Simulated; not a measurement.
# CsSn2Br5 (I4/mcm): how G0W0 depends on its starting point, part 2 of 2

Aim: G0W0 for CsSn2Br5 (I4/mcm) on several starting functionals, at one mesh, band count and screening cutoff.

G0W0 on several functionals, plane waves, PAW. Known limits of the many-body steps: not at the basis limit; no spin-orbit coupling.

So far. Step 2 (G0W0 on LDA): The gap on the mesh goes from 2.29 eV to 3.57 eV, a correction of +1.28 eV, though a band edge has moved to another state.

In doubt: masses and optical values from hybrid runs of this build are listed as unsure (steps 3, 4), which bears on the screening that GW takes from such a start.

## 3. G0W0 on HSE06

One-shot GW remembers its start. Another functional's orbitals and levels show by how much.

This step: G0W0 on HSE06, plane waves, PAW.

input.yaml reads:

```yaml
crystal:
  lattice:
    - [-4.2415, 4.2415, 7.64]
    - [4.2415, -4.2415, 7.64]
    - [4.2415, 4.2415, -7.64]
  atoms:
    - { symbol: Cs, position: [0.75, 0.75, 0.0] }
    - { symbol: Cs, position: [0.25, 0.25, 0.0] }
    - { symbol: Sn, position: [0.8191, 0.3191, 0.1382] }
    - { symbol: Sn, position: [0.3191, 0.1809, 0.5] }
    - { symbol: Sn, position: [0.1809, 0.6809, 0.8618] }
    - { symbol: Sn, position: [0.6809, 0.8191, 0.5] }
    - { symbol: Br, position: [0.5, 0.5, 0.0] }
    - { symbol: Br, position: [0.0, 0.0, 0.0] }
    - { symbol: Br, position: [0.7886, 0.2886, 0.8204] }
    - { symbol: Br, position: [0.2886, 0.4682, 0.5] }
    - { symbol: Br, position: [0.4682, 0.9682, 0.1796] }
    - { symbol: Br, position: [0.9682, 0.7886, 0.5] }
    - { symbol: Br, position: [0.7114, 0.5318, 0.5] }
    - { symbol: Br, position: [0.2114, 0.7114, 0.1796] }
    - { symbol: Br, position: [0.0318, 0.2114, 0.5] }
    - { symbol: Br, position: [0.5318, 0.0318, 0.8204] }
kpoints:
  mp_grid: { grid: [2, 2, 2] }
hamiltonian:
  xc: hse06
scf:
  occupations: { method: fixed }
gw:
  n_empty_bands: 1065
  ecut_chi: 90.0
  qp_bands: [v4, c4]
  qp_kpoints: band_edges
  screening: { model: contour_deformation }
```

On the command line:

```bash
$ dft run input.yaml --threads 3 --pin off --max-ram 92160MiB --backend cuda --events-out ev --progress --plain --runs-dir out --devices 1 --max-vram 13GiB  # rebuilt from the run's record
```

Numbers of over 12 decimals in the logs are rounded to 6 here.

The log of the run:

```text
GPUs: using 1 of 1 available (devices: 1).
[...]
davidson cushion auto → on  (no smearing: the cushion is to keep the highest requested band from converging to the state above it; pin scf.eigensolver.cushion to override)
[...]
GPU FFT provider: cuFFT
GPU libraries: cuBLAS 13.8.2, cuFFT 12.4.0, cuSOLVER 12.3.4
Crystal: 16 atoms, lattice volume = 549.784 Å³
Basis set: ecut = 420 eV, 10805 PW (Γ)
Bands: 88, of which v1, the nominal top of the filled ones, is band 72 counted from 1 (71 counted from 0)
Symmetry: 16 space group operations
[...]
k-points: 4 of 8
[...]
GPU buffer pool allocated for 373248 grid points (all kernels)
[...]
SCF iter   1: F=—  HF=-63287.120519 eV  |F-HF|=—  |Δ(HF+E_count)|=         —  Δρ=1.36e-3  dr2=1.35e-2  ethr=1.77e-3  ⟨swp⟩=15.5  Hψ=1687  notcnv=0
[...]
SCF iter   3: F=-63287.124035 eV  HF=-63287.123786 eV  |F-HF|=2.49e-4  |Δ(HF+E_count)|=   4.49e-4  Δρ=2.33e-4  dr2=1.95e-4  ethr=7.69e-7  ⟨swp⟩=4.2  Hψ=977  notcnv=0  defer=2
SCF 1 stopped early in 3 iterations: F = -63287.124035 eV  dr2 = 1.95e-4
[...]
GPU FFT provider: cuFFT
GPU libraries: cuBLAS 13.8.2, cuFFT 12.4.0, cuSOLVER 12.3.4
[...]
GPU buffer pool allocated for 373248 grid points (all kernels)
[...]
Free energy (F): -63332.392098 eV
Frozen-core exchange: fock
[...]
Internal energy: -63332.392098 eV  (E = F + TS)
E sigma→0 (E₀):  -63332.392098 eV
Fermi energy:    3.002341 eV
[...]
--- Band table (eV) ---
  k-point 0: bands = [... 68 lower, 2.0906, 2.4656, 2.7986, 2.7986, 6.1812, 6.8236, 7.4425, 7.5204, ... 4 higher]
  k-point 1: bands = [... 68 lower, 2.6390, 2.7011, 2.8625, 3.0023, 6.5172, 6.5212, 7.5586, 7.6389, ... 4 higher]
  k-point 2: bands = [... 68 lower, 2.3742, 2.3742, 2.9827, 2.9827, 7.3017, 7.3017, 7.4898, 7.4898, ... 4 higher]
  k-point 3: bands = [... 68 lower, 2.4172, 2.6400, 2.8429, 2.8429, 6.1680, 6.6280, 6.9942, 7.5692, ... 4 higher]
  guard bands above this table: 8 of the run's 88 bands. The solve was not asked for them (output.publish_guard_bands: true or output.eigenvalues: true publishes all)
[...]
0    69      2.0906   -19.6125     2.4585   -16.6853  0.7825     1.6186     1.6220  root
     0    70      2.4656   -17.7981     1.5956   -15.6817  0.7920     1.9410     1.9447  root
     0    71      2.7986   -17.7079     1.3149   -15.8763  0.7987     2.2788     2.2819  root
     0    72      2.7986   -17.7079     1.3149   -15.8763  0.7987     2.2788     2.2819  root
     0    73      6.1812    -7.1198    -3.3400   -10.7992  0.8181     6.5218     6.5206  root
     0    74      6.8236    -8.8058    -3.2710   -12.4910  0.8133     7.2397     7.2379  root
     0    75      7.4425    -7.4000    -3.3762   -11.1293  0.8180     7.7970     7.7956  root
     0    76      7.5204    -7.6474    -3.3246   -11.3617  0.8177     7.9117     7.9101  root
[...]
3    73      6.1680    -7.0850    -3.3344   -10.7574  0.8184     6.5071     6.5060  root
     3    74      6.6280    -8.1863    -3.2781   -11.8531  0.8167     7.0183     7.0168  root
     3    75      6.9942    -6.8249    -3.2992   -10.4298  0.8248     7.3008     7.2998  root
     3    76      7.5692    -8.3514    -3.2190   -11.9750  0.8188     7.9755     7.9738  root
```

It took 2.9 min on 1 × NVIDIA H100 80GB HBM3 (shared by 6 runs) with 3 threads of AMD EPYC 7R13 (Zen 3), shared host; peak memory 3.5 GiB; 4.4 min of CPU time.

This step gave:

| Property | Result |
| --- | --- |
| bands summed | 1137 |
| RPA ε∞ on this mesh (eigenvalues) | 3.076, 3.997, 3.997 |
| plane waves in the screening matrix | 1071 |
| q-points in the mesh | 8 |
| G0W0 gap on the mesh | 3.985 eV |
| k of the valence top | 0, 0, -0.5 |
| k of the conduction bottom | -0.5, -0.5, -0.5 |
| starting gap on the mesh | 3.166 eV |
| Z at the valence top | 0.7981 |
| Z at the conduction bottom | 0.8184 |
| least direct G0W0 gap on the computed points | 4.175 eV |

Against the run with 2×2×2 mesh, 1065 empty bands, screening to 90 eV on LDA, the gap moves by +0.42 eV, while the start moved by +0.87 eV.

## 4. G0W0 on PBE0

This step: G0W0 on PBE0, plane waves, PAW.

Edit input.yaml of step 3 so:

```diff
@@ -25,3 +25,3 @@
 hamiltonian:
-  xc: hse06
+  xc: pbe0
 scf:
```

The log of the run:

```text
GPUs: using 1 of 1 available (devices: 1).
[...]
GPU FFT provider: cuFFT
GPU libraries: cuBLAS 13.8.2, cuFFT 12.4.0, cuSOLVER 12.3.4
Crystal: 16 atoms, lattice volume = 549.784 Å³
Basis set: ecut = 420 eV, 10805 PW (Γ)
Bands: 88, of which v1, the nominal top of the filled ones, is band 72 counted from 1 (71 counted from 0)
Symmetry: 16 space group operations
[...]
k-points: 4 of 8
[...]
0    75      7.7790    -7.3780    -3.2688   -10.7692  0.8314     7.9016     7.9014  root
     0    76      7.8595    -7.6264    -3.2215   -11.0010  0.8310     8.0128     8.0126  root
[...]
3    73      6.4923    -7.0664    -3.2379   -10.4178  0.8315     6.6059     6.6058  root
     3    74      6.9574    -8.1584    -3.1839   -11.5015  0.8300     7.1168     7.1165  root
     3    75      7.3209    -6.8099    -3.1967   -10.0868  0.8375     7.4011     7.4011  root
     3    76      7.9066    -8.3231    -3.1208   -11.6112  0.8321     8.0741     8.0738  root
[key lines of the parts left out:]
Free energy (F): -63326.527467 eV
Fermi energy:    2.644067 eV
```

Wall time 2.9 min (1 × NVIDIA H100 80GB HBM3 (shared by 6 runs) with 3 threads); peak memory 3.6 GiB; 4.1 min of CPU time.

This step gave:

```
bands summed                                 : 1137
RPA ε∞ on this mesh (eigenvalues)            : 2.934, 3.686, 3.686
plane waves in the screening matrix          : 1071
G0W0 gap on the mesh                         : 4.195 eV
k of the valence top                         : 0, 0, -0.5
k of the conduction bottom                   : -0.5, -0.5, -0.5
starting gap on the mesh                     : 3.848 eV
least direct G0W0 gap on the computed points : 4.385 eV
```

Against the run with 2×2×2 mesh, 1065 empty bands, screening to 90 eV on HSE06, the gap moves by +0.21 eV, while the start moved by +0.68 eV.

## 5. The starts together

All on the 2×2×2 mesh with 1065 empty bands and screening to 90 eV. Times are wall times on 1 × NVIDIA H100 80GB HBM3 (shared by 6 runs) with 3 threads of AMD EPYC 7R13 (Zen 3), shared host, good to a factor of about two.

| start | starting gap (eV) | shift (eV) | G0W0 gap (eV) | RPA ε∞ (harmonic mean) | Z (valence, conduction) | time |
| --- | --- | --- | --- | --- | --- | --- |
| LDA | 2.29 | +1.28 | 3.57 | 4.51 | 0.76, 0.79 | 31 s |
| HSE06 | 3.17 | +0.82 | 3.99 | 3.63 | 0.80, 0.82 | 2.9 min |
| PBE0 | 3.85 | +0.35 | 4.20 | 3.40 | 0.81, 0.83 | 2.9 min |

How the two edges are built up, in eV (the quasiparticle level is the starting level plus Σx plus Σc less Vxc):

| run | edge | start | Σx | Σc | Vxc | Z | QP |
| --- | --- | --- | --- | --- | --- | --- | --- |
| LDA | valence top | 3.21 | -18.31 | 1.56 | -16.23 | 0.76 | 2.69 |
| LDA | conduction bottom | 5.52 | -7.42 | -3.58 | -11.74 | 0.79 | 6.26 |
| HSE06 | valence top | 3.00 | -18.16 | 1.36 | -16.32 | 0.80 | 2.52 |
| HSE06 | conduction bottom | 6.17 | -7.08 | -3.33 | -10.76 | 0.82 | 6.51 |
| PBE0 | valence top | 2.64 | -18.17 | 1.26 | -16.68 | 0.81 | 2.41 |
| PBE0 | conduction bottom | 6.49 | -7.07 | -3.24 | -10.42 | 0.83 | 6.61 |

For a hybrid start, Vxc holds its share of exact exchange. Where G0W0 reorders the edges (LDA), the two states listed lie further apart at the start than the starting gap.

## 6. What came out

| Item | Value |
| --- | --- |
| G0W0@LDA | 3.57 eV (start 2.29 eV) |
| G0W0@HSE06 | 3.99 eV (start 3.17 eV) |
| G0W0@PBE0 | 4.20 eV (start 3.85 eV) |
| known limits | not at the basis limit; no spin-orbit coupling |

The starting gaps span 1.56 eV and the G0W0 gaps 0.63 eV. Between LDA and PBE0, 0.63 eV of the 1.56 eV survives, 40 %. PBE0 screens less than LDA (ε∞ 3.40 against 4.51). Of the 0.63 eV by which its G0W0 gap is higher, the correlation part gives +0.64 eV, and exchange with the one-particle terms, which follow the orbitals, −0.02 eV. The smallest correction, +0.35 eV, is on PBE0, the start nearest to reproducing itself. Bands and cutoff are finite, so the gap is not at the basis limit. The miss can reach some tenths of an eV and take either sign; the mesh is an error of its own. The many-body steps are scalar-relativistic: spin-orbit coupling is not in them.

[Paths, hosts, dates, memory and timing lines, banners, echoed tables and standing remarks are left out of the program output.]

[Logs are printed without paths, hosts, clocks, repeated set-up lines and the standing remarks that a program may print on its own settings, such as how far it seeks lower states.]

[Runs of the session that timed out or met a known fault of the program may be left out.]

[Cells called generated may have been cut or substituted from an entry of the Crystallography Open Database or the Materials Project.]

[Hosts, paths, dates, database ids (printed as entryN), source tags and the programs' standing remarks are cut or masked in the printed files.]
